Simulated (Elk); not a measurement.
# CaS (Oldhamite): optical spectra by all-electron TDDFT kernels and BSE, part 2 of 2

Can a cheap TDDFT kernel stand in for the Bethe-Salpeter equation in CaS (Oldhamite)?

Elk 11.2.3 (patched build); PBE with a scissors shift, linear response and BSE, all-electron APW+lo. Known limits of the many-body steps: not at the basis limit; coarse k mesh; bindings not settled in the k mesh.

So far. Step 8 (Adiabatic LDA kernel): ε(0) = 4.43, tallest peak 7.04 at 7.21 eV. Step 10 (BSE): ε(0) = 4.21, tallest peak 7.59 at 3.65 eV; lowest state 3.534 eV.

The database entry behind the starting cell differs from later determinations by our own check (0.1 to 0.3 % short, probably kX units), so it need not match the best structure at ambient conditions.

## 11. BSE, triplet (no exchange term)

Level of this step: Bethe-Salpeter equation on PBE with a scissors shift, all-electron APW+lo (Elk).

The input, elk.in:

```
tasks
  185
  186
  187

xctype
  20

rgkmax
  7.0

gmaxvr
  14.0

lmaxo
  7

lorbcnd
  .true.

tshift
  .false.

ngridk
  4 4 4

vkloff
  0.05 0.15 0.25

nempty
  10

swidth
  0.00551

scissor
  0.03341

gmaxrf
  2.5

wplot
  262 100 0
  0.0 0.4819

optcomp
  1 1
  2 2
  3 3

nvbse
  3

ncbse
  3

hxbse
  .false.

sppath
  './'

avec
  -0.0000000000 5.3724913723 5.3724913723
  5.3724913723 -0.0000000000 5.3724913723
  5.3724913723 5.3724913723 -0.0000000000

atoms
  2
  'Ca.in'
  1
  0.0000000000 0.0000000000 0.0000000000
  'S.in'
  1
  0.5000000000 0.5000000000 0.5000000000
```

Started as:

```console
$ OMP_NUM_THREADS=4 elk > log
```

Numbers of over 12 decimals in the logs are rounded to 6 here.

What it wrote:

```text
┌─────────────────────────────────┐
│ Elk code version 11.2.3 started │
└─────────────────────────────────┘

Info(readinput): the functional depends on the density's gradient
 muffin-tin radial points multiplied by    2.00000
 (not where nrmtscf is given)

┌────────────────────┐
│ Current task : 185 │
└────────────────────┘

Info(writehmlbse): setting up BSE Hamiltonian matrix
Info(hmldbse): 1 of 64 k-points
Info(hmldbse): 2 of 64 k-points
[... further progress lines ...]

Info(writehmlbse): BSE Hamiltonian matrix written to HMLBSE.OUT

┌────────────────────┐
│ Current task : 186 │
└────────────────────┘
Info(writeevbse): diagonalising the BSE Hamiltonian matrix

Info(writeevbse):
 BSE eigenvectors and eigenvalues written to EVBSE.OUT
 BSE eigenvalues written to EIGVAL_BSE.OUT

┌────────────────────┐
│ Current task : 187 │
└────────────────────┘

Info(dielectric_bse):
 dielectric tensor written to EPSILON_BSE_ij.OUT
 for components
  i = 1, j = 1
  i = 2, j = 2
  i = 3, j = 3

┌──────────────────┐
│ Elk code stopped │
└──────────────────┘
```

Wall time 18 s (4 threads of Arm Neoverse V2, shared host); peak memory 0.1 GiB; 73 s of CPU time.

The lowest triplet lies at 3.491 eV; without spin-orbit coupling triplets are dark, so no spectrum is read.

## 12. BSE, no direct term

Edit elk.in of step 11 so:

```diff
@@ -56,3 +56,3 @@
 
-hxbse
+hdbse
   .false.
```

Started as:

```console
$ OMP_NUM_THREADS=4 elk > log
```

What it wrote:

```text
┌─────────────────────────────────┐
│ Elk code version 11.2.3 started │
└─────────────────────────────────┘

Info(readinput): the functional depends on the density's gradient
 muffin-tin radial points multiplied by    2.00000
 (not where nrmtscf is given)

┌────────────────────┐
│ Current task : 185 │
└────────────────────┘

Info(writehmlbse): setting up BSE Hamiltonian matrix
Info(hmlxbse): 1 of 64 k-points
Info(hmlxbse): 2 of 64 k-points
[... further progress lines ...]

Info(writehmlbse): BSE Hamiltonian matrix written to HMLBSE.OUT

┌────────────────────┐
│ Current task : 186 │
└────────────────────┘
Info(writeevbse): diagonalising the BSE Hamiltonian matrix

Info(writeevbse):
 BSE eigenvectors and eigenvalues written to EVBSE.OUT
 BSE eigenvalues written to EIGVAL_BSE.OUT

┌────────────────────┐
│ Current task : 187 │
└────────────────────┘

Info(dielectric_bse):
 dielectric tensor written to EPSILON_BSE_ij.OUT
 for components
  i = 1, j = 1
  i = 2, j = 2
  i = 3, j = 3

┌──────────────────┐
│ Elk code stopped │
└──────────────────┘
```

It took 6.7 s on 4 threads; peak memory 0.17 GiB.

ε(0) = 3.52, tallest peak 7.01 at 7.21 eV; lowest state 4.167 eV.

## 13. BSE, fewer transitions

Edit elk.in of step 12 so:

```diff
@@ -51,9 +51,6 @@
 nvbse
-  3
+  2
 
 ncbse
-  3
-
-hdbse
-  .false.
+  2
```

Started as:

```console
$ OMP_NUM_THREADS=4 elk > log
```

What it wrote:

```text
┌─────────────────────────────────┐
│ Elk code version 11.2.3 started │
└─────────────────────────────────┘

Info(readinput): the functional depends on the density's gradient
 muffin-tin radial points multiplied by    2.00000
 (not where nrmtscf is given)

┌────────────────────┐
│ Current task : 185 │
└────────────────────┘

Info(writehmlbse): setting up BSE Hamiltonian matrix
Info(hmlxbse): 1 of 64 k-points
Info(hmlxbse): 2 of 64 k-points
[... further progress lines ...]

Info(writehmlbse): BSE Hamiltonian matrix written to HMLBSE.OUT

┌────────────────────┐
│ Current task : 186 │
└────────────────────┘
Info(writeevbse): diagonalising the BSE Hamiltonian matrix

Info(writeevbse):
 BSE eigenvectors and eigenvalues written to EVBSE.OUT
 BSE eigenvalues written to EIGVAL_BSE.OUT

┌────────────────────┐
│ Current task : 187 │
└────────────────────┘

Info(dielectric_bse):
 dielectric tensor written to EPSILON_BSE_ij.OUT
 for components
  i = 1, j = 1
  i = 2, j = 2
  i = 3, j = 3

┌──────────────────┐
│ Elk code stopped │
└──────────────────┘
```

Run time: 17 s. Hardware: 4 threads; peak memory 0.14 GiB.

ε(0) = 3.49, tallest peak 7.04 at 3.65 eV; lowest state 3.540 eV.

## 14. BSE, beyond Tamm-Dancoff

Edit elk.in of step 13 so:

```diff
@@ -51,6 +51,9 @@
 nvbse
-  2
+  3
 
 ncbse
-  2
+  3
+
+bsefull
+  .true.
```

Started as:

```console
$ OMP_NUM_THREADS=4 elk > log
```

What it wrote:

```text
┌─────────────────────────────────┐
│ Elk code version 11.2.3 started │
└─────────────────────────────────┘

Info(readinput): the functional depends on the density's gradient
 muffin-tin radial points multiplied by    2.00000
 (not where nrmtscf is given)

┌────────────────────┐
│ Current task : 185 │
└────────────────────┘

Info(writehmlbse): setting up BSE Hamiltonian matrix
Info(hmlxbse): 1 of 64 k-points
Info(hmlxbse): 2 of 64 k-points
[... further progress lines ...]

Info(writehmlbse): BSE Hamiltonian matrix written to HMLBSE.OUT

┌────────────────────┐
│ Current task : 186 │
└────────────────────┘
Info(writeevbse): diagonalising the BSE Hamiltonian matrix

Info(writeevbse):
 BSE eigenvectors and eigenvalues written to EVBSE.OUT
 BSE eigenvalues written to EIGVAL_BSE.OUT

┌────────────────────┐
│ Current task : 187 │
└────────────────────┘

Info(dielectric_bse):
 dielectric tensor written to EPSILON_BSE_ij.OUT
 for components
  i = 1, j = 1
  i = 2, j = 2
  i = 3, j = 3

┌──────────────────┐
│ Elk code stopped │
└──────────────────┘
```

It took 44 s on 4 threads; peak memory 0.19 GiB; 2.6 min of CPU time.

ε(0) = 4.22, tallest peak 7.67 at 3.65 eV; lowest state 3.533 eV.

## 15. BSE, a keyword of another program

Edit elk.in of step 14 so:

```diff
@@ -56,4 +56,4 @@
 
-bsefull
-  .true.
+nbandso
+  4
```

Started as:

```console
$ OMP_NUM_THREADS=4 elk > log
```

What it wrote:

```text
┌─────────────────────────────────┐
│ Elk code version 11.2.3 started │
└─────────────────────────────────┘

Error(readinput): invalid block name : nbandso
```

Wall time 0.01 s (4 threads); peak memory 0.04 GiB.

The run stopped with an error after 0.01 s.

The program's words: Error(readinput): invalid block name : nbandso

The fault put into this input: a keyword that this program doesn't know.

## 16. The spectra together

All on the shifted 4×4×4 mesh, broadened by 0.15 eV. Times are wall times on 4 threads of Arm Neoverse V2, shared host, good to a factor of about two. BSE times leave out the screening step.

| level | ε(0) | tallest peak (eV) | height | lowest state (eV) | binding (eV) | time |
| --- | --- | --- | --- | --- | --- | --- |
| independent particles | 4.81 | 7.16 | 8.16 | - | - | 0.88 s |
| RPA with local fields | 4.28 | 7.21 | 6.74 | - | - | 2.3 s |
| bootstrap kernel | 4.87 | 5.71 | 7.48 | - | - | 2.1 s |
| adiabatic LDA kernel | 4.43 | 7.21 | 7.04 | - | - | 2.7 s |
| BSE | 4.21 | 3.65 | 7.59 | 3.534 | 0.624 | 24 s |
| BSE, triplet (no exchange term) | - | - | - | 3.491 | 0.667 | 18 s |
| BSE, no direct term | 3.52 | 7.21 | 7.01 | 4.167 | -0.009 | 6.7 s |
| BSE, fewer transitions | 3.49 | 3.65 | 7.04 | 3.540 | 0.618 | 17 s |
| BSE, beyond Tamm-Dancoff | 4.22 | 3.65 | 7.67 | 3.533 | 0.625 | 44 s |

## 17. Outcome

| Item | Value |
| --- | --- |
| PBE gap | 2.40 eV |
| TB09 gap | 3.39 eV (loop not fully converged; the shift rests on it) |
| lowest exciton, BSE | 3.53 eV (not settled in the k mesh) |
| kernel nearest to BSE | bootstrap kernel |

**Reading.** Judged by the weight under ε₂ up to 1 eV above the direct gap, bootstrap kernel comes nearest to BSE (56 % of it); the others hold 42 % (independent particles), 35 % (adiabatic LDA kernel) and 32 % (RPA with local fields). BSE puts the lowest exciton at 3.53 eV, 0.62 eV under the least direct gap on this mesh; one mesh cell's Coulomb term is 0.67 eV, so the binding is not shown settled. Local fields lower ε(0) from 4.81 to 4.28. BSE gives 4.21 from its narrow window of bands, against 3.52 without the direct term. No kernel puts its tallest peak under the direct gap; smaller peaks under it are not judged by this test. The variant «triplet (no exchange term)» moves the lowest state by −0.043 eV. The variant «no direct term» moves the lowest state by +0.633 eV. The variant «fewer transitions» moves the lowest state by +0.006 eV. The variant «beyond Tamm-Dancoff» moves the lowest state by under 1 meV. The mesh is coarse and the basis for empty states light, so peak shapes are jagged and only trends between levels carry over. The shifted mesh breaks the symmetry, so axes that should agree can differ.

[Paths, hosts, dates, memory and timing lines, banners, echoed tables and standing remarks are left out of the program output.]

[Logs are printed without paths, hosts, clocks, repeated set-up lines and the standing remarks that a program may print on its own settings, such as how far it seeks lower states.]

[Runs of the session that timed out or met a known fault of the program may be left out.]

[Hosts, paths, dates, database ids (printed as entryN), source tags and the programs' standing remarks are cut or masked in the printed files.]
